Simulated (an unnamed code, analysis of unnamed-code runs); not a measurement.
# Al_Zn (0) in a 56-atom cell of Al2ZnS4 (Fd-3m), part 2 of 2

Aim: the structure, spin and electronic states of Al_Zn in Al2ZnS4 (Fd-3m) with charge 0. The model is a cell of 56 host atoms with 1 Zn taken out and 1 Al put in.

unnamed code; plane-wave PAW DFT, PBEsol; relaxation and single points of a defect supercell.

So far: The starting structure; Geometry, PBEsol.

## (3) Single point on the relaxed structure

Level of this step: plane-wave PAW DFT, PBEsol; single point of a neutral defect supercell on the structure relaxed with PBEsol; PAW set soft_1 (unnamed code).

Defect states can disperse in a cell of this size, so the energy is taken again at a 2×2×2 shifted mesh, on the relaxed structure. This run also reports how far each state near the gap is spread, and the spin density at the nuclei.

The sampling is now a 2×2×2 shifted mesh.

Input file q0_M1.point/input.yaml:

```yaml
crystal:
  checkpoint: "../q0_M1.relax_smeared.run"
  host: checkpoint
basis:
  ecutwfc: 420
  xc_grid: 2
hamiltonian:
  xc: pbesol
  pseudopotentials: { kind: paw, paw: { folder: soft_1 }, xc_functional: pbe }
kpoints:
  mp_grid: { grid: [2, 2, 2], shift: [0.5, 0.5, 0.5] }
magnetization:
  spin_polarized: true
  initial_magnetization: 1
  spin_locking: { lock_magnetization: hard }
scf:
  occupations: { method: fermi_dirac, width: 0.01 }
  max_iter: 80
output:
  forces: true
  eigenvalues: true
  charged_corrections:
    epsilon: 6.54
    static_epsilon: 11.03
    defect_position: [0.75, 0.75, 0.25]
  eigenstates: { localisation: true }
  populations: true
  efg: {}
  band_densities: [{ bands: [v1, v1] }, { bands: [c1, c1] }]
  write_density: true
  write_potential: true
  volumetric_format: npy
checkpoint:
  read: "../q0_M1.relax_smeared.run"
  write: "../q0_M1.point.run"
  compress: false
  write_wavefunctions: false
  write_every: 100000
```

Started as:

```sh
$ dft run input.yaml --threads 4 --pin off --max-ram 7536MiB --backend cpu --events-out ev --progress --plain --runs-dir out
```

Numbers of over 12 decimals in the logs are rounded to 6 here.

Log:

```text
[...]
crystal.checkpoint: the structure is that of <dir>, a `relax` run, at its step 10: its result, under pbesol at a charge of 0 e; 56 atoms read, 0 with a starting moment; crystal.structure_sha256 for this input is
[...]
Crystal: 56 atoms, lattice volume = 992.076 Å³
Basis set: ecut = 420 eV, 19381 PW (Γ), exchange–correlation on 144×144×144 points (8 copies of the dense FFT grid, shifted against one another)
Bands: 220, of which v1, the nominal top of the filled ones, is band 164 counted from 1 (163 counted from 0)
Symmetry: 1 space group operations
[...]
k-points: 4 of 8 (time reversal used)
[...]
Stability of the state it starts from, as read at its close in the collinear treatment: not read negative (Ritz values of 1 − χ₀K, real part plus size of imaginary part, from 1.1 to 1.5, by its mixing steps under no symmetry); [...]
Starting moments: Σ|m| = 1 μB on 56 of 56 sites; this step starts from the density that it was given
[...]
iter 1 solved again at ethr=3.18e-5 eV; its pass at ethr=3.10e-3 eV (dr2=1.04e-1 eV) is discarded
[...]
SCF iter   9: F=-60259.333393 eV  HF=-60259.333393 eV  |F-HF|=6.85e-9  |Δ(HF+E_count)|=   1.07e-7  Δρ=1.22e-6 (↑1.22e-6 ↓1.15e-6)  dr2=3.24e-8  dr2_m=3.02e-10  M=1.000 μB ∫|m|=1.025 μB  ethr=3.06e-11  ⟨swp⟩=17.9  Hψ=16769  notcnv=0
SCF 1 converged in 9 iterations: F = -60259.333393 eV  dr2 = 3.24e-8
[...]
SCF converged after 9 iterations
[...]
Magnetization: 1.0000 μB (164.0000 up, 163.0000 down)
Absolute magnetization: 1.0259 μB (∫|ρ↑−ρ↓|, with the PAW one-centre terms)
[...]
Per-site moments (μB) at R_I (Å): [(0.010160, 0.993859), (0.012782, 0.985700), (0.012777, 0.985794), [... 53 left out ...]
Free energy (F): -60259.333393 eV
[...]
Internal energy: -60259.333380 eV  (E = F + TS)
E sigma→0 (E₀):  -60259.333387 eV
Entropy (-TS):   -0.000013 eV (-0.000 meV/atom)
Fermi energy:    8.749766 (↑ 8.868836, ↓ 7.403555) eV
[...]
--- Forces (eV/Å), atoms counted from 1 ---
  atom   1  Al     0.00573042     0.00356376    -0.00420058
  atom   2  Al    -0.00691140    -0.00484861     0.00439935
  [... 3 atoms left out ...]
  atom   6  Al     0.02722221    -0.01202475     0.01115396
  [... 5 atoms left out ...]
  atom  12  Al    -0.01170552    -0.01195237    -0.02637378
  [... 7 atoms left out ...]
  atom  20  Al    -0.21549148    -0.22283996     0.21816358
  [... 7 atoms left out ...]
  atom  28  S      0.07967703    -0.03217534    -0.07815263
  [... 3 atoms left out ...]
  atom  32  S      0.00194271     0.00149053    -0.04253662
  [... 3 atoms left out ...]
  atom  36  S      0.08180960     0.08024894     0.03291200
  [... 2 atoms left out ...]
  atom  39  S      0.00104198     0.04108948    -0.00065220
  [... 7 atoms left out ...]
  atom  47  S     -0.03877237    -0.04002748     0.03696458
  [... 4 atoms left out ...]
  atom  52  S     -0.03084191     0.08018766    -0.08178168
  [... 3 atoms left out ...]
  atom  56  S     -0.02328788    -0.01945698     0.02143621
  max |Σ_I F_I| component: 1.09e-5 eV/Å
--- PAW observables at the nuclei: V_zz in 10²¹ V/m², potentials from the cell's mean, atoms counted from 1 ---
  [... 10 lines on atoms farther from the defect left out ...]
  atom   6  Al V_zz =    +0.580355   η = 0.4089   by run symmetry: allowed
            electrostatic potential = -1227.612065 V   contact ρ = 10084.503234 e/Å³   contact ρ_s (e/Å³): all electrons +0.522184, valence +0.529388
  [... 10 lines on atoms farther from the defect left out ...]
  atom  12  Al V_zz =    +0.580779   η = 0.4083   by run symmetry: allowed
[...]
atom  20  Al V_zz =    +0.479549   η = 0.0229   by run symmetry: allowed
[...]
atom  28  S  V_zz =    +5.222710   η = 0.0298   by run symmetry: allowed
[...]
atom  32  S  V_zz =    +3.088369   η = 0.0424   by run symmetry: allowed
[...]
atom  36  S  V_zz =    +5.218301   η = 0.0310   by run symmetry: allowed
[...]
atom  39  S  V_zz =    +3.088231   η = 0.0425   by run symmetry: allowed
[...]
atom  47  S  V_zz =    +3.004049   η = 0.0357   by run symmetry: allowed
[...]
atom  52  S  V_zz =    +5.219311   η = 0.0318   by run symmetry: allowed
[...]
atom  56  S  V_zz =    +5.273127   η = 0.0008   by run symmetry: allowed
[...]
--- Band table (eV; the first three rows and the last of 8) ---
[...]
[... further k-points left out ...]
--- Löwdin populations: 56 sites ---
  site symbol       q [e]    m [muB]
     0     Al      2.5729     0.0237
     1     Al      2.5704     0.0300
  [... 3 atoms left out ...]
     5     Al      2.5701     0.0237
  [... 5 atoms left out ...]
    11     Al      2.5701     0.0237
  [... 7 atoms left out ...]
    19     Al      2.4938     0.0874
  [... 7 atoms left out ...]
    27      S      6.2303     0.0037
  [... 3 atoms left out ...]
    31      S      6.4296     0.0044
  [... 3 atoms left out ...]
    35      S      6.2303     0.0037
  [... 2 atoms left out ...]
    38      S      6.4297     0.0044
  [... 7 atoms left out ...]
    46      S      6.4348     0.0043
  [... 4 atoms left out ...]
    51      S      6.2302     0.0037
  [... 3 atoms left out ...]
    55      S      6.2430     0.0053
  spilling = 0.010521 (of n_electrons = 327.000000)
--- Band densities, each state counted as filled ---
  window                                       electrons  max residual (eV)  cut levels
  bands: [v1, v1]                    1.000000 + 1.000000             2.8e-4           0
  bands: [c1, c1]                    1.000000 + 1.000000             2.4e-4           2
```

Elapsed: 2.4 min, on 4 threads of Arm Neoverse V2, shared host; peak memory 4.4 GiB.

Reading the cycles: dr2 is the Hartree energy of the density residual (eV), the measure of convergence; HF is the Harris–Foulkes estimate of the energy, which meets the free energy F at convergence.

Under PBEsol at a 2×2×2 shifted mesh the largest force component on this structure is 0.22 eV/Å, so it isn't at rest in these settings.

From eigenstates.tsv, first k-point; energies on the run's zero. The participation number counts the atoms that a state is spread over, of 56; bands count from 0.

```
spin  band  energy (eV)  occupation  participation  largest share on  share
down   157        5.646        1.00           35.6               S53   0.05
down   158        5.891        1.00           32.4               S45   0.07
down   159        5.895        1.00           32.6               S37   0.06
down   160        5.948        1.00           35.8               S31   0.04
down   161        6.060        1.00           39.8               S27   0.04
down   162        6.065        1.00           39.7               S53   0.05
down   163        8.820        0.00           39.8              Al12   0.05
down   164        9.010        0.00           40.1               Al2   0.05
down   165        9.104        0.00           40.9               Al6   0.04
down   166        9.702        0.00           42.2              Al20   0.06
down   167        9.788        0.00           35.1              Zn22   0.06
  up   158        5.883        1.00           32.3               S45   0.07
  up   159        5.887        1.00           32.5               S37   0.06
  up   160        5.939        1.00           35.8               S31   0.04
  up   161        6.051        1.00           39.8               S27   0.04
  up   162        6.056        1.00           39.7               S53   0.05
  up   163        8.775        1.00           39.5              Al20   0.05
  up   164        8.963        0.00           39.9               Al2   0.05
  up   165        9.063        0.00           40.8              Al20   0.04
  up   166        9.660        0.00           40.0              Al20   0.07
  up   167        9.751        0.00           34.2              Zn22   0.06
  up   168        9.818        0.00           39.9              Al20   0.06
```

Valence electrons by atom (Löwdin), nearest atoms first, with the excess over far atoms of the same element, which can also hold differences between inequivalent host sites (the log counts sites from 0):

```
atom  distance from the centre (Å)  electrons  excess
Al20                          0.06      2.494  -0.078
 S56                          2.24      6.243  -0.188
 S52                          2.28      6.230  -0.201
 S36                          2.28      6.230  -0.201
 S28                          2.29      6.230  -0.201
 Al6                          4.15      2.570  -0.002
 S39                          4.15      6.430  -0.002
Al12                          4.15      2.570  -0.002
```

The atoms' spheres hold 0.35 of the 1 μB, none over 0.02 μB.

Isotropic hyperfine couplings from the contact spin densities (Fermi contact term with core polarisation, no dipolar part), the largest:

```
atom  isotope  distance from the centre (Å)  contact spin density (e/Å³)  A (MHz)
 Al4     27Al                          4.16                        0.655    113.1
 Al2     27Al                          4.16                        0.655    113.1
 Al3     27Al                          4.17                        0.654    113.0
Al20     27Al                          0.06                        0.639    110.4
Al14     27Al                          4.16                        0.527     91.1
Al10     27Al                          4.16                        0.527     91.0
Al11     27Al                          4.15                        0.527     91.0
Al16     27Al                          4.16                        0.527     91.0
 Al7     27Al                          4.15                        0.526     90.9
 Al8     27Al                          4.16                        0.526     90.8
```

Valence density in the ac plane at fractional y = 0.750, through the centre, with atoms of Zn and Al within 0.45 Å of it. It is the smooth field of the valence electrons, not physical close to the nuclei.

Values in e/Å³, 13 rows by 16 columns, each cell a mean:
```
 0  0  0  0  0  0  0  0  0  0  0  0  0  0  0  0
 0  0  0  0  0  0  0  0  0  0  0  0  0  0  0  0
 0  0  0  3  6  1  0  0  0  0  0  0  0  0  0  0
 0  0  0  6 13  1  0  0  0  0  0  0  0  0  0  0
 0  0  0  0  0  0  0  0  0  0  0  0  0  0  0  0
 0  0  0  0  0  0  0  0  0  0  0  0  0  0  0  0
 0  0  0  0  0  0  0  0  0  0  0  0  0  0  0  0
 0  0  0  0  0  0  0  0  0  0  0  0  0  0  0  0
 0  0  0  0  0  0  0  0  0  0  0  0  0  0  0  0
 0  0  0  0  0  0  0  0  0  0  0  0  0  0  0  0
 0  0  0  0  0  0  0  0  0  0  0  0  0  0  0  0
 0  0  0  0  0  0  0  0  0  0  0  0  0  0  0  0
 0  0  0  0  0  0  0  0  0  0  0  0  0  0  0  0
```
Columns run along a (10.0 Å), rows up along c (10.0 Å). Atoms in or near the plane, at fractional coordinates: Zn at (0.25, 0.75), Al at (0.75, 0.25).

Electrostatic potential energy in the ac plane at fractional y = 0.750, through the centre, with atoms of Zn and Al within 0.45 Å of it. With pseudopotentials it is smooth inside the atoms' cores, unlike the true potential.

Values in eV, 13 rows by 16 columns, each cell a mean:
```
 11  11  11  11  11  11  10  11  11   9   8  10  10   9   8  10
 11  10   9   8   7   9   9  11  10   6   4   8   8   5   5   9
 11  10   5  -8  -9  -1   9  11  10   8   7   9   9   7   7  10
 11  10   3 -10 -10  -4   9  11  11   9   8   9   9   8   8  10
 11  10   8   3   1   7   9  11  10   6   4   7   8   5   5   9
 11  10  10  11  11  10  10  11  10   8   7   9  10   8   7  10
 11  10  10  11  11  10  10  11  11  11  10  11  11  11  10  11
 10   7   6   8   9   6   6   9  11  10   9  10   9   9  10  11
 10   7   5   8   8   5   5   9  11  10   6  -1  -3   3   9  11
 11   9   9   9  10   9   9  10  11  10   1  -2   5  -5   8  11
 10   7   6   8   9   6   6   9  11  10   4  -5  -4  -1   8  11
 10   6   5   8   9   5   5   9  11  10   9   8   7   8   9  10
 11  10   9  10  10   9   9  10  11  11  10  11  11  11  10  11
```
Columns run along a (10.0 Å; values clipped at the 3rd and 97th percentile), rows up along c (10.0 Å). Atoms in or near the plane, at fractional coordinates: Zn at (0.25, 0.75), Al at (0.75, 0.25).

From the caveats of place-levels on the PBEsol run of this state at a 2×2×2 shifted mesh, each cut to its opening words:

- charge 0 (1 μB): a band-filling correction moves a carrier to the host's band edge, which changes its energy by -0.044 eV
- charge 0 (1 μB): its sublattices stand up to 0.0471 Å off the host's, which by the two runs' forces adds about +0.03 eV to its energy against the host's, and moves the band [...]
- charge 0 (1 μB): its displacements don't fall off away from the defect: farther atoms stand 0.015 Å off the host's places
- charge 0 (1 μB): its moments are held at its close (magnetization.spin_locking), by a field of 0.025 eV a Bohr magneton, and its energy and levels are of the state that this [...]

## (4) Outcome

```json
{"charge": "0", "total moment": "1.00 μB, locked in the input", "energy gained in the first finished relaxation of this state as set up": "0.82 eV, from the randomly displaced start", "largest displacement from the ideal sites": "0.07 Å", "neighbours of Al20": "S 2.26, S 2.26, S 2.26, S 2.30, S 4.10, S 4.10, S 4.10, Al 4.13, Al 4.13, Al 4.13, Al 4.13, Al 4.13, Al 4.13, S 4.14 Å", "move of Al20 off its site": "0.06 Å", "states at the filling edge": "highest filled above lowest empty"}
```

What this shows: At charge 0 the cell relaxes by 0.82 eV from its start (a figure that depends in part on that start) in its first finished relaxation; after the last one (PBEsol) atoms stand up to 0.07 Å from the ideal sites. place-levels (PBEsol) holds charge 0 at 1 μB, and puts (+1/0) at 2.43 eV (with band filling) above the valence top, with a gap of 2.37 eV. The energy fell by 0.820 eV from the randomly displaced start; against the sites as typed, S56 ends farthest off, by 0.07 Å, once the mean shift is taken out. Under PBEsol at a 2×2×2 shifted mesh, the highest filled level lies above the lowest empty one, over k-points or spin channels, under a smearing of 0.01 eV. Under PBEsol at a 2×2×2 shifted mesh, the place-levels run that reads this state adds a band-filling term of -0.04 eV, which it does where it finds carriers beyond a band edge of the host. Under PBEsol the spin or a carrier reads as spread out; as far as it is, those hyperfine couplings shrink as the cell grows and aren't those of a centre alone. Keep in mind: PBEsol makes the gap too small and tends to spread out bound carriers; force components of up to 0.22 eV/Å remain in a run at the final settings.

[Logs are printed without paths, hosts, clocks, repeated set-up lines and the standing remarks that a program may print on its own settings, such as how far it seeks lower states.]

[Hosts, paths, dates, database ids (printed as entryN), source tags and the programs' standing remarks are cut or masked in the printed files.]

[A defect's name tells the site on which it was built; relaxed atoms can leave that site.]

[For some hosts the program warned that the k-mesh of the response run may be too coarse for force constants and the static dielectric constant; such warnings are not shown here.]
